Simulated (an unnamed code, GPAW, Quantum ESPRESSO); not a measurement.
# The (100) face of CsCl-type TiAl (slab Ti2Al3): surface electronic structure, part 6 of 8

How far below the vacuum do the levels of the (100) face of CsCl-type TiAl (slab Ti2Al3) lie, and where along the normal do they sit?

unnamed code, Quantum ESPRESSO 7.5 and GPAW 26.7.0; DFT, LDA, plane-wave PAW, default files, scalar-relativistic (the session's first sound run).

So far, work function, upper face (eV): step 3 (relaxing the atoms, LDA) 3.52; step 4 (layer-resolved bands, DOS and potential, LDA) 3.53; step 6 (Quantum ESPRESSO: planar potential) 3.54.

### 9. GPAW, plane waves

This step: DFT, LDA, PAW datasets of GPAW, plane waves, scalar-relativistic (GPAW 26.7.0).

GPAW, with its own PAW datasets and plane waves, is a further check on the main run's cell.

The input, run.py:

```python
import json
import numpy as np
from ase import Atoms
from ase.parallel import paropen
from gpaw import GPAW, PW, FermiDirac, Mixer, MixerDif, setup_paths

atoms = Atoms(['Al', 'Ti', 'Al', 'Ti', 'Al'],
              cell=[[3.179064, 0.0, 0.0], [0.0, 3.179064, 0.0], [0.0, 0.0, 20.358128]],
              scaled_positions=[[0.5, 0.5, 0.643862], [1.0, 1.0, 0.574775], [0.5, 0.5, 0.5], [1.0, 1.0, 0.425225], [0.5, 0.5, 0.356138]],
              pbc=(True, True, True))
params = dict(mode=PW(420),
              xc='LDA',
              kpts={'size': (12, 12, 1), 'gamma': True},
              occupations=FermiDirac(0.05),
              nbands=-8,
              maxiter=200,
              txt='gs.txt',
              mixer=Mixer(0.05, 8, 80))
atoms.calc = calc = GPAW(**params)
atoms.get_potential_energy()
ef = calc.get_fermi_level()
nk, ns = len(calc.get_ibz_k_points()), calc.get_number_of_spins()
out = dict(free=atoms.get_potential_energy(force_consistent=True), ef=ef, nel=calc.get_number_of_electrons(), cell=atoms.cell[:], frac=atoms.get_scaled_positions(wrap=False),
           eig=[[calc.get_eigenvalues(k, s) for k in range(nk)] for s in range(ns)], forces=atoms.get_forces(apply_constraint=False))
out['v'] = calc.get_electrostatic_potential().mean(axis=(0, 1))
out['site_potential'] = calc.get_atomic_electrostatic_potentials()
dos = calc.dos(shift_fermi_level=False)
e = ef + np.arange(-30, 12, 0.05)
out['e'], out['dos'] = e - ef, dos.raw_dos(e, width=0.15)
kpts = [[0.5, 0.5, 0.0], [0.475, 0.475, 0.0], [0.45, 0.45, 0.0], [0.425, 0.425, 0.0], ..., [0.5, 0.464286, 0.0]]  # list cut here
bands = calc.fixed_density(kpts=kpts, symmetry='off', txt='bands.txt', convergence={'bands': -2})
out['band_e'] = [[bands.get_eigenvalues(k, s) for k in range(len(kpts))] for s in range(ns)]
bands.write('bands.gpw', mode='all')
with paropen('out.json', 'w') as f:
    json.dump(out, f, default=lambda a: a.tolist())
```

Launch:

```
OMP_NUM_THREADS=1 mpirun -n 8 gpaw python run.py > run.log
```

Numbers of over 12 decimals in the logs are rounded to 6 here.

What it wrote:

```text
__  _  _
 | _ |_)|_||  |
 |__||  | ||/\| - 26.7.0

units:  Angstrom and eV
cores:  8
OpenMP: True

Versions:

Paths:

Git-hashes:

OMP_NUM_THREADS: 1

Environment variables:
  GPAW_CPUPY:          False
  GPAW_DEBUG:          False
  GPAW_MPI_BACKEND:    cgpaw
  GPAW_MPI_OPTIONS:    None
  GPAW_NO_C_EXTENSION: False
  GPAW_NO_GPU_MPI:     False
  GPAW_TRACE:          False
  GPAW_USE_GPUS:       False

Input parameters:
  mode=PW(ecut=420.0),
  kpts=MonkhorstPack(size=(12, 12, 1), gamma=True),
  maxiter=200,
  mixer=Pulay(name='pulay', nmaxold=8, beta=0.05, weight=80, sigma=0.015, g_ss=None),
  nbands=-8,
  occupations=Occupations(name='fermi-dirac', width=0.05, fixmagmom=False),
  xc=XC(name='LDA')

Diagonalizing LCAO Hamiltonian
Converting LCAO to pw mode
   .-------.
  /|       |
 * |       |
 | |       |
 | |       |
 | |       |
 | |       |
 | |       |
 | |       |
 | |       |
 | |  Al   |
 | |       |
 | |       |
 Ti|  Al   |
 | |       |
 | |       |
 Ti|       |
 | |  Al   |
 | |       |
 | |       |
 | |       |
 | |       |
 | |       |
 | |       |
 | |       |
 | .-------.
 |/       /
 *-------*

Atoms  # Å, Bohr magnetons
|   | symbol |        x |        y |         z |    initial magnetic moments |
|---|--------|----------|----------|-----------|-----------------------------|
| 0 |     Al | 1.589532 | 1.589532 | 13.107825 | ( 0.0000,  0.0000,  0.0000) |
| 1 |     Ti | 3.179064 | 3.179064 | 11.701343 | ( 0.0000,  0.0000,  0.0000) |
| 2 |     Al | 1.589532 | 1.589532 | 10.179064 | ( 0.0000,  0.0000,  0.0000) |
| 3 |     Ti | 3.179064 | 3.179064 |  8.656785 | ( 0.0000,  0.0000,  0.0000) |
| 4 |     Al | 1.589532 | 1.589532 |  7.250303 | ( 0.0000,  0.0000,  0.0000) |

Unit cell  # Å
| periodic |        x |        y |         z |   lengths |    angles |
|----------|----------|----------|-----------|-----------|-----------|
|      yes | 3.179064 | 0.000000 |  0.000000 |  3.179064 | 90.000000 |
|      yes | 0.000000 | 3.179064 |  0.000000 |  3.179064 | 90.000000 |
|      yes | 0.000000 | 0.000000 | 20.358128 | 20.358128 | 90.000000 |

Number of symmetries: 16
Symmetry operations  # r_c * U_cc + t_c -> r_c
|    | kind |            matrix            |
|----|------|------------------------------|
|  0 |  E   |  1, 0, 0,  0, 1, 0,  0, 0, 1 |
|  1 |  σ   |  1, 0, 0,  0, 1, 0,  0, 0,-1 |
|  2 |  σ   |  1, 0, 0,  0,-1, 0,  0, 0, 1 |
|  3 |  C2  |  1, 0, 0,  0,-1, 0,  0, 0,-1 |
|  4 |  σ   |  0, 1, 0,  1, 0, 0,  0, 0, 1 |
|  5 |  C2  |  0, 1, 0,  1, 0, 0,  0, 0,-1 |
|  6 |  C4  |  0, 1, 0, -1, 0, 0,  0, 0, 1 |
|  7 |  S4  |  0, 1, 0, -1, 0, 0,  0, 0,-1 |
|  8 |  C4  |  0,-1, 0,  1, 0, 0,  0, 0, 1 |
|  9 |  S4  |  0,-1, 0,  1, 0, 0,  0, 0,-1 |
| 10 |  σ   |  0,-1, 0, -1, 0, 0,  0, 0, 1 |
| 11 |  C2  |  0,-1, 0, -1, 0, 0,  0, 0,-1 |
| 12 |  σ   | -1, 0, 0,  0, 1, 0,  0, 0, 1 |
| 13 |  C2  | -1, 0, 0,  0, 1, 0,  0, 0,-1 |
| 14 |  C2  | -1, 0, 0,  0,-1, 0,  0, 0, 1 |
| 15 |  i   | -1, 0, 0,  0,-1, 0,  0, 0,-1 |

BZ-sampling:
  Number of BZ points: 144
  Number of IBZ points: 28

  Monkhorst-Pack size: [12, 12, 1]
  Monkhorst-Pack shift: [0.041667, 0.041667, 0.0]

K-points  # in reciprocal-cell coordinates
|     |                                coordinates |     weight |
|-----|--------------------------------------------|------------|
|   0 | ( -0.00000000,  -0.00000000,   0.00000000) | 0.00694444 |
|   1 | (  0.08333333,  -0.00000000,   0.00000000) | 0.02777778 |
|   2 | (  0.08333333,   0.08333333,   0.00000000) | 0.02777778 |
|   3 | (  0.16666667,  -0.00000000,   0.00000000) | 0.02777778 |
|   4 | (  0.16666667,   0.08333333,   0.00000000) | 0.05555556 |
|   5 | (  0.16666667,   0.16666667,   0.00000000) | 0.02777778 |
|   6 | (  0.25000000,  -0.00000000,   0.00000000) | 0.02777778 |
|   7 | (  0.25000000,   0.08333333,   0.00000000) | 0.05555556 |
|   8 | (  0.25000000,   0.16666667,   0.00000000) | 0.05555556 |
|   9 | (  0.25000000,   0.25000000,   0.00000000) | 0.02777778 |
| ... |                                            |            |
|  27 | (  0.50000000,   0.50000000,   0.00000000) | 0.00694444 |

Plane wave coefficients: 4059
Cutoff: 420.0 eV

Spin-components: 1 (collinear spins)
Bands:           24
Projectors:      27
Spin-degeneracy: 2
Datatype:        complex128

  Storage: CPU
  Wave functions: 43_405_824 bytes (5_425_728 per core)
  Projectors: 45_214_400 bytes (5_651_800 per core)

Parallelization:
  kpt:    4
  domain: 2
  band:   1

Density:
  Valence electrons: 33.0
  Components: 1
  Grid points: [16 16 98]
  Charge: 0.0  # |e|

Potential:
  Grid points: [16 16 98]

species:
  Al:
    name:    Aluminium
    Z:       13.0
    valence: 3
    core:    10
    charge:  0.0  # [|e|]
    file:    Al.LDA.gz
    compensation charges:
      type: gauss
      rc: 0.34  # [Å]
      lmax: 2
    cutoffs:
      filter: 1.91  # [Å]
      core: 2.36  # [Å]
    projectors
    | kind |    occ | energy [eV] | rcut [Å] |
    |------|--------|-------------|----------|
    |   3s |  2.000 |      -7.830 |    1.085 |
    |   3p |  1.000 |      -2.783 |    1.085 |
    |    s |        |      19.382 |    1.085 |
    |    p |        |      24.428 |    1.085 |
    |    d |        |       0.000 |    1.085 |

    Using partial waves for Al as LCAO basis

  Ti:
    name:    Titanium
    Z:       22.0
    valence: 12
    core:    10
    charge:  0.0  # [|e|]
    file:    Ti.LDA.gz
    compensation charges:
      type: gauss
      rc: 0.38  # [Å]
      lmax: 2
    cutoffs:
      filter: 2.23  # [Å]
      core: 1.02  # [Å]
    projectors
    | kind |    occ | energy [eV] | rcut [Å] |
    |------|--------|-------------|----------|
    |   3s |  2.000 |     -62.257 |    1.270 |
    |   4s |  2.000 |      -4.593 |    1.270 |
    |   3p |  6.000 |     -38.791 |    1.058 |
    |   4p |  0.000 |      -1.536 |    1.058 |
    |   3d |  2.000 |      -4.463 |    1.058 |
    |    d |        |      22.748 |    1.058 |

    Using partial waves for Ti as LCAO basis

Reference energy: -66083.162041  # eV

eigensolver:
  PPCG
  Converge bands: occupied
  niter=2

density mixing:
  Pulay-Mixer
  Linear mixing parameters: 0.05
  Old densities: 8
  Fourier metric: weight=80, sigma=0.015

occupation numbers:
  Fermi-Dirac:
    width: 0.0500  # eV

poisson solver:
  ecut: 3360.0  # eV

xc functional:
  name: None

convergence criteria:
- Maximum [total energy] change in last 3 cyles: 0.0005 eV / valence electron
- Maximum integral of absolute [dens]ity change: 0.0001 electrons / valence electron
- Maximum integral of absolute [eigenst]ate change: 4e-08 eV^2 / valence electron
maximum number of iterations: 200

SCF iterations
|iter     |      energy | eigst |  dens |
|---------|-------------|-------|-------|
|iter:   1|  -28.829528 | +0.40 |       |
|iter:   2|  -28.157078 | -1.16 | -1.05 |
|iter:   3|  -27.546741 | -1.06 | -1.09 |
|iter:   4|  -27.263351 | -1.38 | -1.19 |
|iter:   5|  -27.156778 | -1.36 | -1.38 |
|iter:   6|  -27.130041 | -1.98 | -1.64 |
|iter:   7|  -27.132364 | -2.57 | -1.74 |
|iter:   8|  -27.129475c| -2.92 | -2.15 |
|iter:   9|  -27.129137c| -2.86 | -2.20 |
|iter:  10|  -27.130332c| -3.10 | -2.58 |
|iter:  11|  -27.128560c| -3.12 | -2.50 |
|iter:  12|  -27.128586c| -4.66 | -3.24 |
|iter:  13|  -27.128592c| -4.54 | -3.32 |
|iter:  14|  -27.128569c| -4.66 | -3.36 |
|iter:  15|  -27.128561c| -5.70 | -3.78 |
|iter:  16|  -27.128561c| -5.73 | -4.15c|
|iter:  17|  -27.128561c| -6.18 | -3.94 |
|iter:  18|  -27.128561c| -6.62 | -4.49c|
|iter:  19|  -27.128561c| -7.43c| -4.91c|

Converged in 19 steps
Energy contributions relative to reference atoms: (reference = -66083.162041)

Energy contributions:
  Kinetic:          28.934048
  Coulomb:         -21.421910
  Zero:             -0.062102
  External:          0.000000
  Xc:              -34.553574
  Entropy:          -0.050048
  Spinorbit:         0.000000
  ----------------------------
  Free energy:     -27.153585
  Extrapolated:    -27.128561

dipole moment: (-20.254971, -20.254971, -0.000014)  # |e|*Ang

Fermi level: 0.974
Eigenvalues  # (at kpt = [-0.000, -0.000, 0.000])
| band index |      eig [eV] | occ [0-2] |
|------------|---------------|-----------|
|          0 |       -55.175 |     2.000 |
|        ... |               |           |
|          7 |       -31.690 |     2.000 |
|          8 |        -8.001 |     2.000 |
|          9 |        -6.678 |     2.000 |
|         10 |        -4.854 |     2.000 |
|         11 |        -2.612 |     2.000 |
|         12 |        -1.008 |     2.000 |
|         13 |        -0.376 |     2.000 |
|         14 |         0.143 |     2.000 |
|         15 |         1.357 |     0.001 |
|         16 |         1.357 |     0.001 |
|         17 |         2.045 |     0.000 |
|         18 |         2.279 |     0.000 |
|         19 |         2.279 |     0.000 |
|         20 |         2.342 |     0.000 |
|         21 |         2.761 |     0.000 |
|         22 |         2.900 |     0.000 |
|         23 |         4.386 |     0.000 |

No gap
No difference between direct/indirect transitions

Forces  # eV/Ang
|        x |        y |        z |
|----------|----------|----------|
| -0.00000 | -0.00000 |  0.02958 |  # Al   0
|  0.00000 | -0.00000 |  0.01300 |  # Ti   1
| -0.00000 | -0.00000 |  0.00000 |  # Al   2
|  0.00000 | -0.00000 | -0.01300 |  # Ti   3
| -0.00000 | -0.00000 | -0.02958 |  # Al   4

```

This step gave:

```
free energy               : -27.15 eV
Fermi energy              : 0.9735 eV
work function, upper face : 3.527 eV
work function, lower face : 3.527 eV
DOS at the Fermi level    : 5.898 states/eV/cell
```

A(k,E), total over k along the path and E. Zero: Fermi level.

Ten even steps from '0' (0.03 eV⁻¹) to '9' (4.46 eV⁻¹), each cell a mean:
```
458985447988787775577788767854
233467788534544688766654233232
211355565455554335666533432112
123224543421112322256787433321
321111244322222233244444311123
221234653333333333323332232112
765654445443334455354333334457
886435643333333433432233445898
236677421111111123410011246532
444531122000000024220001232244
443110002210001221212123213544
112210000122222100212221135211
111120000001110000021111442111
233112000000000000023345423332
111211210000000000235664321111
221121121000000012223332111222
112212102221112221121111222111
000111200112221100212332210000
000011120000000002111100000000
000002112000000021120000000000
000000201210001210200000000000
000000120122222102100000000000
```
Columns: k along the path (Å⁻¹) from 0 to 3.37; rows upwards: E (eV) from -7.7 to 1.19.

Peaks of A(k,E) at the labelled points: for each region the eleven nearest the zero at most, each over 6 % of that point's highest, and the highest may be left out; weight and spread sum the levels within three half widths or 0.3 eV, so near peaks share levels. Peaks of the spectral function, the first 40 of 69 rows:

```
point  weight on  E (eV)  A (1/eV)  weight near the peak  rms spread of levels (eV)
    M      total   -5.12     1.716                     1                          0
    M      total   -4.18     1.783                     1                          0
    M      total   -2.82     3.438                     2                          0
    M      total   -1.62     5.021                     4                      0.114
    M      total    -0.7     2.028                     1                          0
    M      total    0.38     1.941                     1                          0
    M      total    1.28     3.441                     4                      0.279
    M        top   -5.12     0.554                  0.32                          0
    M        top   -4.18     0.725                 0.422                          0
    M        top   -2.82     0.493                 0.241                          0
    M        top   -1.66     2.258                  1.83                      0.114
    M        top    -0.7     0.466                 0.178                          0
    M        top    0.38     0.741                 0.385                          0
    M        top    1.28     1.475                 1.416                       0.27
    M     middle   -5.12     0.607                  0.36                          0
    M     middle   -4.18     0.333                 0.155                          0
    M     middle   -2.82     2.452                 1.517                          0
    M     middle   -1.52     0.599                  0.34                      0.096
    M     middle   -0.68     1.098                 0.643                          0
    M     middle    0.38     0.459                 0.229                          0
    Γ      total   -7.66     1.622                     1                          0
    Γ      total   -5.82      1.64                     1                          0
    Γ      total   -3.58     1.673                     1                          0
    Γ      total   -1.98     1.866                     1                          0
    Γ      total   -1.34     2.045                     2                       0.26
    Γ      total   -0.84      2.01                     2                       0.26
    Γ      total    0.38     3.622                     2                          0
    Γ        top   -7.66     0.741                 0.459                          0
    Γ        top   -5.82      0.57                 0.346                          0
    Γ        top   -3.58     0.666                   0.4                          0
    Γ        top   -1.98     0.654                 0.348                          0
    Γ        top   -1.34     0.735                 0.768                      0.259
    Γ        top   -0.84       0.8                 0.768                      0.259
    Γ        top     0.4     0.919                 0.466                          0
    Γ     middle   -7.66      0.14                 0.082                          0
    Γ     middle   -5.82     0.501                 0.309                          0
    Γ     middle   -3.58     0.342                   0.2                          0
    Γ     middle   -1.98     0.557                 0.304                          0
    Γ     middle   -1.34     0.575                 0.464                      0.251
    Γ     middle   -0.84      0.41                 0.464                      0.251
```

The planar mean, electrostatic potential oscillates, so the rows of the table below give means over windows of 1.56 Å about each position, cut where the curve ends. Its maxima inside the range that stand out by 2 % of the span (Å: eV): 7.9: -6.46, 9.5: -5.26, 10.9: -5.26, 12.5: -6.46. Its minima: 7.3: -10.4, 8.6: -14.1, 10.2: -10.2, 11.7: -14.1, 13.1: -10.4.

From the Fermi level. The planar mean, electrostatic potential by z; means over each step:

z (Å), planar mean, electrostatic potential (eV) and a bar from the least value:
```
     0.78        3.5 ##############################
     2.34        3.5 ##############################
     3.90        3.5 ##############################
     5.46        2.8 ############################
     7.02       -6.1 ########
     8.58       -9.8 
    10.14       -7.4 #####
    11.70       -9.8 
    13.26       -6.4 ########
    14.82        2.7 ############################
    16.38        3.5 ##############################
    17.94        3.5 ##############################
    19.50        3.5 ##############################
```

DOS against E, zero at the Fermi level; read off at these points:

```csv
E (eV),DOS (states/eV/cell)
-10.25,0
-9.95,0
-9.65,0
-9.35,0
-9.05,0.091
-8.75,0.365
-8.45,0.565
-8.15,0.342
-7.85,0.474
-7.55,0.721
-7.15,1.26
-6.85,0.669
-6.55,1.25
-6.25,0.9
-5.95,1.68
-5.65,1.60
-5.35,2.27
-5.05,1.62
-4.75,1.91
-4.45,1.79
-4.15,1.17
-3.85,1.29
-3.55,0.972
-3.25,1.58
-2.95,2.34
-2.85,2.61
-2.65,2.04
-2.35,1.97
-2.05,4.56
-1.65,5.46
-1.55,5.83
-1.35,4.71
-1.05,2.68
-0.75,2.71
-0.45,1.30
-0.15,3.65
-0.05,5.36
0.05,5.95
0.15,5.00
0.45,4.93
0.75,6.98
1.05,6.96
```

Levels are drawn here with a half width of 0.2 eV, so heights of A(k,E) don't compare between steps with other widths.

[end of part 6 of 8]

[Logs are printed without paths, hosts, clocks, repeated set-up lines and the standing remarks that a program may print on its own settings, such as how far it seeks lower states.]

[Hosts, paths, dates, database ids (printed as entryN), source tags and the programs' standing remarks are cut or masked in the printed files.]

[Maps of the electrostatic potential energy from the unnamed code leave out the sawtooth potential of an applied field or a dipole correction, so their vacuum need not be flat; work functions include it.]
